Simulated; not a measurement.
# BaS (Fm-3m): phonons and vibrational spectra, part 2 of 2

Aim: the vibrations of BaS (Fm-3m), their spectra, and whether the structure is stable.

DFT PBE, scalar-relativistic, plane waves, PAW; PAW set soft_1.

So far. Step 3 (Tight relaxation): The forces vanish by symmetry and the pressure is -0.008 GPa, within the tolerances set. The cell now holds 33.21 Å³/atom. The relaxed cell has a = 6.429 Å (conventional setting).

## 4. Zone-centre response

The zone centre is the only wavevector solved here; it holds the modes that light can see, as far as symmetry allows. The response to a homogeneous field gives the Born charges and the dielectric tensor.

Input file input.yaml:

```yaml
crystal:
  lattice:
    - [0.0, 3.214464051, 3.214464051]
    - [3.214464051, 0.0, 3.214464051]
    - [3.214464051, 3.214464051, 0.0]
  atoms:
    - { symbol: Ba, position: [0.0, 0.0, 0.0] }
    - { symbol: S, position: [0.5, 0.5, 0.5] }
kpoints:
  mp_grid: { grid: [8, 8, 8] }
hamiltonian:
  xc: pbe
  pseudopotentials: { kind: paw, paw: { folder: soft_1 } }
scf:
  occupations: { method: fixed }
output:
  eigenvalues: true
phonons:
  method: dfpt
  dielectric: true
  rigid_motions: translations
```

The run is started by

```sh
$ dft run input.yaml --threads 4 --pin off --max-ram 7168MiB --backend cpu --events-out ev --progress --plain --runs-dir out
```

Numbers of over 12 decimals in the logs are rounded to 6 here.

Output:

```text
[...]
Crystal: 2 atoms, lattice volume = 66.429 Å³
Basis set: ecut = 420 eV, 1291 PW (Γ), exchange–correlation on 64×64×64 points (8 copies of the dense FFT grid, shifted against one another)
Bands: 12, of which v1, the nominal top of the filled ones, is band 8 counted from 1 (7 counted from 0)
Symmetry: 48 space group operations
k-points: 59 of 512 (irreducible under 8 space group operations, time reversal used)
[...]
SCF iter   1: F=—  HF=-6856.116404 eV  |F-HF|=—  |Δ(HF+E_count)|=         —  Δρ=2.14e-2  dr2=4.96e-1  ethr=3.10e-3  ⟨swp⟩=5.5  Hψ=4190  notcnv=0  defer=78
[...]
SCF iter   8: F=-6856.024064 eV  HF=-6856.024064 eV  |F-HF|=3.64e-12  |Δ(HF+E_count)|=  9.61e-10  Δρ=1.01e-7  dr2=5.53e-12  ethr=1.00e-12  ⟨swp⟩=10.8  Hψ=6370  notcnv=0
SCF 1 converged in 8 iterations: F = -6856.024064 eV  dr2 = 5.53e-12
[...]
DFPT response loops at Γ: preconditioner auto → none (the input reference at scf.mixing.eps_inf says where Resta's filter doesn't serve); β = 0.50; Broyden in place of MSR1
── the response to a field inside a basis, on 8×8×8 k-points: an SCF that follows is theirs, and a resumed run solves both again ──
Bands: 9, of which v1, the nominal top of the filled ones, is band 8 counted from 1 (7 counted from 0)
k-points: 60 of 512 (irreducible under 12 space group operations)
[...]
Eigensolver: Dense (60 Hₖ)
SCF iter   1: F=—  HF=-6856.022464 eV  |F-HF|=—  |Δ(HF+E_count)|=         —  Δρ=4.02e-5  dr2=1.51e-7  ethr=1.00e-1
[...]
SCF iter   2: F=-6856.022466 eV  HF=-6856.022466 eV  |F-HF|=4.99e-7  |Δ(HF+E_count)|=   1.47e-6  Δρ=2.06e-5  dr2=3.77e-8  ethr=9.44e-10
SCF 1 converged in 2 iterations: F = -6856.022466 eV  dr2 = 3.77e-8
[...]
SCF converged after 8 iterations
Free energy (F): -6856.024064 eV
[...]
Internal energy: -6856.024064 eV  (E = F + TS)
E sigma→0 (E₀):  -6856.024064 eV
Fermi energy:    5.622672 eV
[...]
--- Band table (eV; the first three rows and the last of 59) ---
  k-point 0: bands = [... 4 lower, -4.6408, 5.6227, 5.6227, 5.6227, 9.2138, 9.5818, 9.5818, 9.5818]
  k-point 1: bands = [... 4 lower, -4.3501, 5.2421, 5.4378, 5.4378, 9.5389, 9.7974, 9.7974, 9.8127]
  k-point 2: bands = [... 4 lower, -3.9136, 4.5483, 5.0644, 5.0644, 9.7307, 10.4044, 10.4044, 10.9739]
  k-point 58: bands = [... 4 lower, -4.0481, 4.5925, 5.1868, 5.1868, 9.9017, 9.9017, 11.8895, 12.4569]
--- Phonons (Γ-DFPT): 2 representative perturbations + reference, on 59 of 512 k-points (Σ response iterations 6) ---
  k mesh reduced under 8 symmetry operations, with k and −k counted as one. Each operation leaves every solved perturbation unchanged. A smaller set is not considered because the run solves the response to a homogeneous field
  ASR residual: 9.471e-5 → 0.000e0 eV/Å²; symmetrization residual: 3.310e-6 eV/Å²
  ASR residual per site (eV/Å²): 9.47e-5 3.65e-5
  Γ frequencies (cm⁻¹): 0.00 0.00 0.00 135.30 135.30 135.30
  ε∞ (high-frequency dielectric tensor):
        4.743605     0.000000     0.000000
        0.000000     4.743605    -0.000000
        0.000000    -0.000000     4.743605
  ε⁰ (static dielectric tensor: ions relaxed, cell fixed):
       15.289123    -0.000000    -0.000000
       -0.000000    15.289123     0.000000
       -0.000000     0.000000    15.289123
  ε⁰ − ε∞ (ionic part):
       10.545518    -0.000000    -0.000000
       -0.000000    10.545518     0.000000
       -0.000000     0.000000    10.545518
  softest optical mode at Γ: 135.30 cm⁻¹; the repairs (sum rule, projections) moved no ω² at Γ by more than (0.69 cm⁻¹)²
  Born effective charges Z* (e; rows j = field, columns β = displacement):
    site 0:
         2.60259   -0.00000   -0.00000
        -0.00000    2.60259    0.00000
        -0.00000    0.00000    2.60259
    site 1:
        -2.60259    0.00000    0.00000
         0.00000   -2.60259   -0.00000
         0.00000   -0.00000   -2.60259
  Z* charge neutrality: 2.391e-3 e pre-enforcement
  solved inside a basis spanned on kpoints, on 8×8×8 k-points, its susceptibility summed on 12×12×12: ε∞ is read to err by 1.3e-2, Z* by 1.2e-2 e (field_mesh: kpoints solves on kpoints); Z* is corrected for what the basis lacks
  optical modes at Γ without the LO–TO term, one row a degenerate level:
      ω (cm⁻¹)  modes    IR ((D/Å)²/amu)
        135.30      3            18.0366
  optical modes at Γ + LO–TO along q̂ = [1.0000, 0.0000, 0.0000]:
      ω (cm⁻¹)  modes    IR ((D/Å)²/amu)
        135.30      2            12.0244
        242.90      1             6.0122
  optical modes at Γ + LO–TO along q̂ = [0.0000, 1.0000, 0.0000]:
      ω (cm⁻¹)  modes    IR ((D/Å)²/amu)
        135.30      2            12.0244
        242.90      1             6.0122
  optical modes at Γ + LO–TO along q̂ = [0.0000, 0.0000, 1.0000]:
      ω (cm⁻¹)  modes    IR ((D/Å)²/amu)
        135.30      2            12.0244
        242.90      1             6.0122
```

Run time: 11 s. Hardware: 4 threads of Arm Neoverse V2, shared host; peak memory 0.52 GiB.

Reading the cycles: dr2 is the Hartree energy of the density residual (eV), the measure of convergence; HF is the Harris–Foulkes estimate of the energy, which meets the free energy F at convergence.

This step gave:

```
sum-rule residual before enforcement                    : 9.47e-5 eV/Å²
miss of the charge sum rule                             : 0.002391 e
estimated error of the dielectric tensor                : 0.01294
estimated error of the Born charges                     : 0.01223 e
point group                                             : m-3m
highest optical mode at the zone centre (no LO-TO term) : 135.3 cm⁻¹
lowest optical zone-centre mode                         : 135.3 cm⁻¹
mean high-frequency dielectric constant                 : 4.744
largest Born charge (third of the trace)                : 2.603 e
mean static dielectric constant                         : 15.29
top of the zone-centre spectrum with the field          : 242.9 cm⁻¹
```

Without the LO-TO term. Patterns of degenerate modes are one choice out of their space. Modes at Γ, with each element's share of the kinetic energy:

| mode | frequency (cm⁻¹) | symmetry | Ba % | S % |
| --- | --- | --- | --- | --- |
| 1 | 0.0 | acoustic | 81 | 19 |
| 2 | 0.0 | acoustic | 81 | 19 |
| 3 | 0.0 | acoustic | 81 | 19 |
| 4 | 135.3 | T1u | 19 | 81 |
| 5 | 135.3 | T1u | 19 | 81 |
| 6 | 135.3 | T1u | 19 | 81 |

Displacements in mode 6 (135.3 cm⁻¹), the largest set to 1:
```
Ba1  0.00  0.00 -0.23
S2   0.00  0.00  1.00
```

Optical modes at the zone centre, without and with the macroscopic field of the longitudinal modes; each column is sorted by frequency, so a row need not hold one and the same mode. Modes with and without the field, by row:

| rank among optical modes | no field (cm⁻¹) | q along (1, 0, 0) (cm⁻¹) |
| --- | --- | --- |
| 1 | 135.3 | 135.3 |
| 2 | 135.3 | 135.3 |
| 3 | 135.3 | 242.9 |

Born charge (rows field, columns displacement) (e), principal values of the symmetric part by kind of site:

| atom | atoms with these values | low | middle | high | mean |
| --- | --- | --- | --- | --- | --- |
| Ba1 | 1 | 2.60 | 2.60 | 2.60 | 2.60 |
| S2 | 1 | -2.60 | -2.60 | -2.60 | -2.60 |

In full for Ba1:

```
2.60 0.00 0.00
0.00 2.60 0.00
0.00 0.00 2.60
```

High-frequency dielectric tensor:

```
4.74 0.00 0.00
0.00 4.74 0.00
0.00 0.00 4.74
```

Static dielectric tensor (ions relaxed, fixed cell):

```
15.29  0.00  0.00
 0.00 15.29  0.00
 0.00  0.00 15.29
```

Transverse modes. Lines of the infrared spectrum (strongest = 100):

| position (cm⁻¹) | label | relative intensity |
| --- | --- | --- |
| 135 | T1u | 100 |

Before it was imposed, the acoustic sum rule was missed by 9.5e-5 eV/Å² and the charge sum rule by 0.0024 e. Small misses are needed for a sound result but don't prove that mesh and cutoff are converged. The lowest optical mode is real, 135 cm⁻¹.

## 5. Summary of results

* space group after relaxation (within 0.01 Å): Fm-3m
* volume per atom: 33.2 Å³
* gap on the k-mesh: 2.23 eV
* highest optical mode at the zone centre (no LO-TO term): 135 cm⁻¹
* top of the zone-centre spectrum with the field: 243 cm⁻¹
* lowest optical zone-centre mode: 135 cm⁻¹
* mean high-frequency dielectric constant: 4.74
* mean static dielectric constant: 15.3
* largest Born charge (third of the trace): 2.60 e
* imaginary modes at Γ (the only wavevector solved): none

**Reading.** The structure is stable against zone-centre distortions, since no mode there is imaginary; other wavevectors were not solved, so zone-boundary instabilities are untested. Without the field, the optical modes at Γ form one degenerate level at 135 cm⁻¹. No dispersion was computed. The highest mode in this list at Γ, 135.3 cm⁻¹, is mostly motion of S (81 % of the kinetic energy). With the macroscopic field of the longitudinal modes the top of the zone-centre spectrum lies at 243 cm⁻¹, against 135 cm⁻¹ without it. Lattice motion raises the mean dielectric constant from 4.744 to 15.29. The strongest infrared line is at 135 cm⁻¹. Spin-orbit coupling is left out, which can matter for the heavy elements here. These are harmonic frequencies at zero temperature: anharmonic shifts, linewidths and thermal expansion are left out.

[Logs are printed without paths, hosts, clocks, repeated set-up lines and the standing remarks that a program may print on its own settings, such as how far it seeks lower states.]

[Hosts, paths, dates, database ids (printed as entryN), source tags and the programs' standing remarks are cut or masked in the printed files.]
